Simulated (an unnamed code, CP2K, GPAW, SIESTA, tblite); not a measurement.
## SIESTA runs on liquid (Na,Li)Cl at 1300 K (154 atoms)

Wanted: SIESTA inputs and outputs for liquid (Na,Li)Cl at 1300 K (154 atoms), checked against a plane-wave reference.

Calculated with SIESTA 5.4.2; the method is named at each step.

**1. The starting structure**

The cell holds 154 atoms: 36 Na, 41 Li and 77 Cl. Its edges and angles: a = 16.352 Å, b = 16.352 Å, c = 16.352 Å, α = 90.0°, β = 90.0°, γ = 90.0°. 154 atoms (36 Na, 41 Li, 77 Cl) placed at random at 1.46 g/cm³, melted at 1800 K for 10 ps at fixed volume with the Lennard-Jones and Coulomb ion parameters for SPC/E (Joung and Cheatham, J. Phys. Chem. B 112, 9020 (2008)), full charges. Snapshot at the end of a hold of 20 ps at 1300 K and fixed volume. Then every atom was moved at random, 0.03 Å r.m.s. a Cartesian component.

The yardstick, on the same geometry:

- method: Kohn-Sham DFT, PBE, PAW, plane waves (unnamed code); cutoff 420 eV, Γ point, fermi-dirac smearing of 0.05 eV; PAW set soft_2
- r.m.s. force component: 0.3027 eV/Å
- longest force: 1.62 eV/Å
- pressure: -1.353 GPa
- gap (highest filled to lowest empty level): 3.105 eV
- SCF cycles: 7
- time: 62 s on 8 threads of Arm Neoverse V2, shared host
- CPU time: 8 min

**2. PBE, DZP, shift 0.01 Ry, mesh 500 Ry**

Method: Kohn-Sham DFT, PBE, PseudoDojo 0.4.1 norm-conserving pseudopotentials (converted to PSML), numerical atomic orbitals (DZP), diagonalisation.

The .psml files are PseudoDojo norm-conserving potentials that we converted to this format, checked against plane waves on the same files for H, C, O, Si, Ge and Ca alone.

Contents of input.fdf:

```
SystemLabel cell
NumberOfAtoms 154
NumberOfSpecies 3
%block ChemicalSpeciesLabel
  1 11 Na
  2 3 Li
  3 17 Cl
%endblock ChemicalSpeciesLabel
LatticeConstant 1.0 Ang
%block LatticeVectors
  16.35220 0.00000 0.00000
  0.00000 16.35220 0.00000
  0.00000 0.00000 16.35220
%endblock LatticeVectors
PAO.BasisSize DZP
PAO.EnergyShift 0.01 Ry
PAO.Polarization.NonPerturbative T
XC.Functional GGA
XC.Authors PBE
MeshCutoff 500 Ry
%block kgrid_Monkhorst_Pack
  1 0 0 0.0
  0 1 0 0.0
  0 0 1 0.0
%endblock kgrid_Monkhorst_Pack
SolutionMethod diagon
OccupationFunction FD
ElectronicTemperature 580 K
SCF.Mixer.Method Pulay
SCF.Mixer.Weight 0.15
SCF.Mixer.History 8
SCF.Mix Hamiltonian
MaxSCFIterations 300
SCF.DM.Tolerance 1e-04
SCF.H.Tolerance 1.0e-3 eV
WriteForces T
Write.HirshfeldPop T
Write.VoronoiPop T
Write.DM F
Write.H F
XML.Write F
AtomicCoordinatesFormat Fractional
%block AtomicCoordinatesAndAtomicSpecies
  0.55455 0.31994 0.63536 1
  0.05328 0.69232 0.03039 1
  0.02162 0.92833 0.20210 1
  0.23194 0.81748 0.14556 1
  0.22729 0.65575 0.91900 1
  0.31449 0.61869 0.12129 1
  0.38375 0.82647 0.87918 1
  0.85501 0.72759 0.60667 1
  0.60551 0.00308 0.13833 1
  0.05947 0.27163 0.88545 1
  0.97872 0.55239 0.44536 1
  0.47303 0.07974 0.67339 1
  0.89999 0.30269 0.43951 1
  0.03200 0.87887 0.87064 1
  0.71081 0.14943 0.62967 1
  0.42978 0.81574 0.58837 1
  0.50795 0.63656 0.95713 1
  0.41987 0.26048 0.22707 1
  0.48224 0.73280 0.36778 1
  0.11936 0.56113 0.58502 1
  0.86529 0.24795 0.81636 1
  0.46234 0.46848 0.40950 1
  0.61527 0.36425 0.84481 1
  0.47436 0.56414 0.67300 1
  0.25604 0.15354 0.89326 1
  0.74848 0.67716 0.10571 1
  0.41981 0.88464 0.07732 1
  0.03071 0.06249 0.46819 1
  0.98234 0.26734 0.11993 1
  0.17905 0.37155 0.38221 1
  0.39646 0.14415 0.46744 1
  0.02086 0.08464 0.71667 1
  0.12136 0.85853 0.60964 1
  0.68288 0.89047 0.93452 1
  0.58000 0.26564 0.05231 1
  0.68118 0.28829 0.29498 1
  0.92930 0.86577 0.36628 2
  0.14548 0.79917 0.41126 2
  0.84824 0.10512 0.25255 2
  0.38491 0.28926 0.81046 2
  0.51854 0.86983 0.78574 2
  0.06704 0.32713 0.63729 2
  0.06502 0.09184 0.03472 2
  0.17718 0.52292 0.21894 2
  0.78664 0.13539 0.04140 2
  0.95602 0.68593 0.21723 2
  0.55998 0.47951 0.15440 2
  0.31086 0.90796 0.38973 2
  0.17602 0.14316 0.58009 2
  0.58573 0.13129 0.87463 2
  0.35306 0.41225 0.99858 2
  0.16566 0.14171 0.28835 2
  0.82906 0.98140 0.82087 2
  0.37707 0.08743 0.99420 2
  0.79426 0.68897 0.33342 2
  0.21719 0.95088 0.80286 2
[... 94 atom lines left out ...]
  0.07030 0.41829 0.49504 3
  0.55087 0.18516 0.29986 3
  0.36824 0.23026 0.07236 3
  0.13365 0.28190 0.23150 3
%endblock AtomicCoordinatesAndAtomicSpecies
```

The run is started by

```bash
OMP_NUM_THREADS=1 mpirun -np 4 siesta < input.fdf > output.txt
```

The program printed:

```text
Version         : 5.4.2
reinit: System Name:
reinit: System Label: cell
initatom: Reading input for the pseudopotentials and atomic orbitals ----------
Species number:   1 Atomic number:   11 Label: Na
Species number:   2 Atomic number:    3 Label: Li
Species number:   3 Atomic number:   17 Label: Cl
Ground state valence configuration (from tables):   3s01  3p00  3d00  4f00
Ground state valence configuration (from tables):   2s01  2p00  3d00  4f00
Ground state valence configuration (from tables):   3s02  3p05  3d00  4f00
---- Processing specs for species: Na
GGA--PBE XC_GGA_X_PBE--XC_GGA_C_PBE pb
Semicore shell(s) with  8 electrons included in the valence for Na
---- Processing specs for species: Li
GGA--PBE XC_GGA_X_PBE--XC_GGA_C_PBE pb
Semicore shell(s) with  2 electrons included in the valence for Li
---- Processing specs for species: Cl
GGA--PBE XC_GGA_X_PBE--XC_GGA_C_PBE pb
Semicore shell(s): 2s 2p
Fallback to non-perturbative polarization scheme for Na
Please see the manual if this is not desired in principle
Semicore shell(s): 1s
Na pseudopotential only contains V_ls up to l=1 -- lmxkb reset.
Li pseudopotential only contains V_ls up to l=1 -- lmxkb reset.
Cl pseudopotential only contains V_ls up to l=2 -- lmxkb reset.
Using PAO.SplitTailNorm
%block ChemicalSpeciesLabel
    1   11 Na                      # Species index, atomic number, species label
    2    3 Li                      # Species index, atomic number, species label
    3   17 Cl                      # Species index, atomic number, species label
%endblock ChemicalSpeciesLabel
%block PAO.Basis                 # Define Basis set
Na                    4                    # Species label, number of l-shells
 n=2   0   1                         # n, l, Nzeta
   2.609
   1.000
 n=3   0   2                         # n, l, Nzeta
   8.808      6.635
   1.000      1.000
 n=2   1   1                         # n, l, Nzeta
   3.003
[...]
Li                    3                    # Species label, number of l-shells
[...]
8.986      6.783
[...]
Cl                    3                    # Species label, number of l-shells
[...]
n=3   1   2                         # n, l, Nzeta
   5.047      3.483
   1.000      1.000
 n=3   2   1                         # n, l, Nzeta
   5.047
   1.000
%endblock PAO.Basis
coor:   Atomic-coordinates input format  =     Fractional
siesta: System type = bulk
initatomlists: Number of atoms, orbitals, and projectors:    154  1571  2002
siesta: ******************** Simulation parameters ****************************
Total number of electrons:   986.000000
Total ionic charge:   986.000000
 Kpoints in:            1 . Kpoints trimmed:            1
siesta: k-grid: Number of k-points = 1
siesta: k-points from Monkhorst-Pack grid
siesta: k-cutoff (effective) =     8.176 Ang
siesta: k-point supercell and displacements
siesta: k-grid:     1     0     0      0.000
siesta: k-grid:     0     1     0      0.000
siesta: k-grid:     0     0     1      0.000
                     ====================================
                        Single-point calculation
                     ====================================
outcell: Unit cell vectors (Ang):
       16.352200    0.000000    0.000000
        0.000000   16.352200    0.000000
        0.000000    0.000000   16.352200
outcell: Cell vector modules (Ang)   :   16.352200   16.352200   16.352200
outcell: Cell angles (23,13,12) (deg):     90.0000     90.0000     90.0000
outcell: Cell volume (Ang**3)        :   4372.4874
Gamma-point calculation with multiply-connected orbital pairs
Gamma-point calculation with multiply-connected orbital pairs
Folding of H and S implicitly performed
Folding of H and S implicitly performed
new_DM -- step:     1
Initializing Density Matrix...
Attempting to read DM from file... Failed...
DM filled with atomic data:
InitMesh: MESH = 240 x 240 x 240 = 13824000
InitMesh: Mesh cutoff (required, used) =   500.000   595.350 Ry
stepf: Fermi-Dirac step function
        iscf     Eharris(eV)        E_KS(eV)     FreeEng(eV)     dDmax    Ef(eV) dHmax(eV)
   scf:    1   -87576.487391   -87358.643009   -87358.643009  0.755344 -4.581491  5.015818
   scf:    2   -87365.701294   -87362.358829   -87362.358829  0.025182 -4.883109  3.969894
   scf:    3   -87366.988245   -87365.725753   -87365.725753  0.057094 -4.890615  1.195064
[...]
scf:   10   -87366.029948   -87366.029947   -87366.029947  0.000127 -4.528336  0.000644
   scf:   11   -87366.029947   -87366.029947   -87366.029947  0.000034 -4.528324  0.000143
SCF Convergence by DM+H criterion
max |DM_out - DM_in|         :     0.0000342075
max |H_out - H_in|      (eV) :     0.0001427242
SCF cycle converged after 11 iterations
Using DM_out to compute the final energy and forces
siesta: E_KS(eV) =           -87366.0299
siesta: E_KS - E_eggbox =    -87366.0299
siesta: Atomic forces (eV/Ang):
     1   -0.313730    0.151495    0.009344
     2   -0.284404    0.095126   -0.319501
     3    0.433420    0.079773   -0.229836
[...]
153   -0.110220   -0.090053    0.098457
   154    0.207497   -0.562905    0.181306
----------------------------------------
   Tot    0.081358    0.020435   -0.043956
----------------------------------------
   Max    1.322130
   Res    0.319235    sqrt( Sum f_i^2 / 3N )
----------------------------------------
   Max    1.322130    constrained
Stress tensor Voigt[x,y,z,yz,xz,xy] (kbar):       20.62       24.60       26.18       -0.62        3.09       -1.38
(Free)E + p*V (eV/cell)   -87430.9923
Target enthalpy (eV/cell)   -87366.0299
siesta: Program's energy decomposition (eV):
siesta: Ebs     =    -21338.699941
siesta: Eions   =    121627.634644
siesta: Ena     =     22022.646984
siesta: Ekin    =     44796.137440
siesta: Enl     =    -14921.679268
siesta: DEna    =       419.072340
siesta: DUscf   =        18.995244
siesta: Ex      =    -16916.145099
siesta: Ec      =     -1157.422944
siesta: Exc     =    -18073.568043
siesta: Eharris =    -87366.029947
siesta: Etot    =    -87366.029947
siesta: FreeEng =    -87366.029947
siesta: Final energy (eV):
siesta:  Band Struct. =  -21338.699941
siesta:       Kinetic =   44796.137440
siesta:       Hartree =   33143.499732
siesta:         Exch. =  -16916.145099
siesta:         Corr. =   -1157.422944
siesta:   Exch.-corr. =  -18073.568043
siesta:  Ion-electron = -112939.234810
siesta:       Ion-ion =  -34292.864266
siesta:         Total =  -87366.029947
siesta:         Fermi =      -4.528324
siesta: Stress tensor (static) (eV/Ang**3):
siesta:     0.012872   -0.000860    0.001926
siesta:    -0.000860    0.015356   -0.000387
siesta:     0.001926   -0.000387    0.016343
siesta: Cell volume =       4372.487441 Ang**3
siesta: Pressure (static):
siesta:                Solid            Molecule  Units
siesta:          -0.00016181         -0.00017303  Ry/Bohr**3
siesta:          -0.01485706         -0.01588698  eV/Ang**3
siesta:         -23.80363877        -25.45374394  kBar
    Orbital volume contribution        =         127.365465 eV
    (Free)E + p_basis*V_orbitals       =      -87238.664482 eV
    (Free)Eharris+ p_basis*V_orbitals  =      -87238.664482 eV
Hirshfeld Atomic Populations:
Atom #   charge [q] valence [e]  Species
     1     0.250853    8.749147  Na
     2     0.283825    8.716175  Na
     3     0.228401    8.771599  Na
[...]
37     0.094109    2.905891  Li
    38     0.047397    2.952603  Li
    39     0.147538    2.852462  Li
[...]
78    -0.159775    7.159775  Cl
    79    -0.216781    7.216781  Cl
    80    -0.145619    7.145619  Cl
[...]
--------------------
 Total     0.000025
Voronoi Atomic Populations:
Atom #   charge [q] valence [e]  Species
[...]
35     0.358529    8.641471  Na
    36     0.353794    8.646206  Na
[...]
76     0.045393    2.954607  Li
    77     0.044759    2.955241  Li
[...]
153    -0.146133    7.146133  Cl
   154    -0.190484    7.190484  Cl
--------------------
 Total     0.000024
```

Banners, paths, timers and routine set-up lines are dropped from the logs unmarked, and long logs keep their key lines alone; longer cuts are marked.

Compared with the plane-wave run:

```
r.m.s. force component                           : 0.3192 eV/Å
r.m.s. difference of force components            : 38.47 meV/Å
longest difference of force vectors              : 140.2 meV/Å
force difference over r.m.s. force               : 12.71 %
slope of forces against the reference's          : 1.048
correlation of force components                  : 0.9938
gap (highest filled to lowest empty level) : 2.967 eV
gap difference                                   : -0.1381 eV
pressure                                         : -2.38 GPa
pressure difference                              : -1.028 GPa
```

Length of the force difference by element (eV/Å):

```
element  atoms   mean  most
     Cl     77  0.053  0.14
     Li     41  0.072  0.14
     Na     36  0.063  0.13
```

Levels nearest the highest filled one (eV from it): -0.75, -0.73, -0.72, -0.71, -0.70, -0.68, -0.55, -0.51, -0.41, -0.37, -0.21, 0.00, 2.97, 3.50, 3.68, 3.84, 3.89, 4.02, 4.10, 4.16, 4.28, 4.35, 4.38, 4.40.

The surroundings of Cl121, whose charge lies farthest from its element's mean, nearest first, numbered as they follow in the input and with coordinates relative to it.

```
 atom      x      y      z  distance (Å)  Hirshfeld charge (e)     Fx     Fy  Fz (eV/Å)
Cl121   0.00   0.00   0.00          0.00                 -0.29   0.12  -0.12      -0.01
 Na30  -2.46   1.44   0.12          2.85                  0.29   0.22  -0.15      -0.19
 Na18   1.48  -0.38  -2.42          2.86                  0.25   0.07   0.35       0.66
 Na31   1.10  -2.28   1.51          2.95                  0.30  -0.32   0.33      -0.10
 Na22   2.18   3.02   0.56          3.77                  0.34  -0.23  -0.28       0.06
Cl148  -2.18  -2.93   0.94          3.77                 -0.19  -0.09  -0.09       0.23
 Li52  -2.67  -2.32  -1.42          3.81                  0.13   0.04  -0.19       0.13
 Cl94   2.56   2.24  -1.84          3.87                 -0.24   0.34  -0.15      -0.44
Cl154  -3.20  -0.03  -2.35          3.97                 -0.19   0.21  -0.56       0.18
```

Forces lie 13 % from the reference's.

**3. PBE, SZ, shift 0.01 Ry, mesh 500 Ry**

Method: Kohn-Sham DFT, PBE, PseudoDojo 0.4.1 norm-conserving pseudopotentials (converted to PSML), numerical atomic orbitals (SZ), diagonalisation.

input.fdf: that of step 2 with these lines changed.

```diff
@@ -14,3 +14,3 @@
 %endblock LatticeVectors
-PAO.BasisSize DZP
+PAO.BasisSize SZ
 PAO.EnergyShift 0.01 Ry
```

The run is started by

```bash
OMP_NUM_THREADS=1 siesta < input.fdf > output.txt
```

The program printed:

```text
Version         : 5.4.2
reinit: System Name:
reinit: System Label: cell
initatom: Reading input for the pseudopotentials and atomic orbitals ----------
Species number:   1 Atomic number:   11 Label: Na
Species number:   2 Atomic number:    3 Label: Li
Species number:   3 Atomic number:   17 Label: Cl
Ground state valence configuration (from tables):   3s01  3p00  3d00  4f00
[... lines left out ...]
SCF Convergence by DM+H criterion
[... lines left out ...]
SCF cycle converged after 11 iterations
[... lines left out ...]
   Max    1.191677
[... lines left out ...]
   Max    1.191677    constrained
Stress tensor Voigt[x,y,z,yz,xz,xy] (kbar):       32.92       36.69       38.94       -1.03        4.09       -2.06
[... lines left out ...]
siesta: FreeEng =    -87215.383805
[... lines left out ...]
siesta:         Fermi =      -3.398905
[... lines left out ...]
siesta:         -36.18477113        -40.12856346  kBar
[... lines left out ...]
    (Free)Eharris+ p_basis*V_orbitals  =      -87159.724402 eV
Hirshfeld Atomic Populations:
Atom #   charge [q] valence [e]  Species
     1     0.335009    8.664991  Na
     2     0.359390    8.640610  Na
     3     0.308403    8.691597  Na
[...]
37     0.242016    2.757984  Li
    38     0.204555    2.795445  Li
    39     0.293287    2.706713  Li
[...]
78    -0.292123    7.292123  Cl
    79    -0.334062    7.334062  Cl
    80    -0.264586    7.264586  Cl
[...]
--------------------
 Total     0.000004
Voronoi Atomic Populations:
Atom #   charge [q] valence [e]  Species
[...]
35     0.395045    8.604955  Na
    36     0.389725    8.610275  Na
[...]
76     0.255731    2.744269  Li
    77     0.233831    2.766169  Li
[...]
153    -0.295335    7.295335  Cl
   154    -0.313544    7.313544  Cl
--------------------
 Total     0.000003
```

Numbers from this run, and their distance from the reference:

- r.m.s. force component: 0.3534 eV/Å
- r.m.s. difference of force components: 123.1 meV/Å
- longest difference of force vectors: 571.4 meV/Å
- force difference over r.m.s. force: 40.67 %
- slope of forces against the reference's: 1.099
- correlation of force components: 0.9412
- gap (highest filled to lowest empty level): 1.87 eV
- gap difference: -1.235 eV
- pressure: -3.619 GPa
- pressure difference: -2.266 GPa

This is a coarse setting, run to see what it loses.

Against the first run (13 %), the force difference from the reference is 41 %, with 570 basis functions against 1571: the smaller basis costs accuracy.

**4. PBE, SZ, shift 0.02 Ry, mesh 500 Ry**

Method: Kohn-Sham DFT, PBE, PseudoDojo 0.4.1 norm-conserving pseudopotentials (converted to PSML), numerical atomic orbitals (SZ), diagonalisation.

input.fdf: that of step 3 with these lines changed.

```diff
@@ -15,3 +15,3 @@
 PAO.BasisSize SZ
-PAO.EnergyShift 0.01 Ry
+PAO.EnergyShift 0.02 Ry
 PAO.Polarization.NonPerturbative T
```

The program printed:

```text
Version         : 5.4.2
reinit: System Name:
reinit: System Label: cell
initatom: Reading input for the pseudopotentials and atomic orbitals ----------
Species number:   1 Atomic number:   11 Label: Na
Species number:   2 Atomic number:    3 Label: Li
Species number:   3 Atomic number:   17 Label: Cl
Ground state valence configuration (from tables):   3s01  3p00  3d00  4f00
[... lines left out ...]
SCF Convergence by DM+H criterion
[... lines left out ...]
SCF cycle converged after 11 iterations
[... lines left out ...]
   Max    1.200866
[... lines left out ...]
   Max    1.200866    constrained
Stress tensor Voigt[x,y,z,yz,xz,xy] (kbar):       50.08       53.75       56.33       -0.97        4.33       -2.50
[... lines left out ...]
siesta: FreeEng =    -87060.245051
[... lines left out ...]
siesta:         Fermi =      -2.656078
[... lines left out ...]
siesta:         -53.38826560        -57.92885810  kBar
[... lines left out ...]
    (Free)Eharris+ p_basis*V_orbitals  =      -87019.249420 eV
Hirshfeld Atomic Populations:
Atom #   charge [q] valence [e]  Species
     1     0.324978    8.675022  Na
     2     0.347970    8.652030  Na
     3     0.299776    8.700224  Na
[...]
37     0.228659    2.771341  Li
    38     0.191117    2.808883  Li
    39     0.284664    2.715336  Li
[...]
78    -0.275611    7.275611  Cl
    79    -0.325689    7.325689  Cl
    80    -0.250960    7.250960  Cl
[...]
--------------------
 Total     0.000015
Voronoi Atomic Populations:
Atom #   charge [q] valence [e]  Species
[...]
35     0.369828    8.630172  Na
    36     0.365729    8.634271  Na
[...]
76     0.236861    2.763139  Li
    77     0.210801    2.789199  Li
[...]
153    -0.278490    7.278490  Cl
   154    -0.296967    7.296967  Cl
--------------------
 Total     0.000014
```

Against the reference:

```
r.m.s. force component                           : 0.3467 eV/Å
r.m.s. difference of force components            : 149.2 meV/Å
longest difference of force vectors              : 580.6 meV/Å
force difference over r.m.s. force               : 49.31 %
slope of forces against the reference's          : 1.035
correlation of force components                  : 0.9031
gap (highest filled to lowest empty level) : 1.609 eV
gap difference                                   : -1.496 eV
pressure                                         : -5.339 GPa
pressure difference                              : -3.986 GPa
```

This is a coarse setting, run to see what it loses.

Against the first run (13 %), the force difference from the reference is 49 %.

[end of part 1 of 2]

[Also dropped from logs without a mark: logging warnings of Python, and SIESTA's first energy breakdown and zero terms.]

[Logs are printed without paths, hosts, clocks, repeated set-up lines and the standing remarks that a program may print on its own settings, such as how far it seeks lower states.]

[Hosts, paths, dates, database ids (printed as entryN), source tags and the programs' standing remarks are cut or masked in the printed files.]
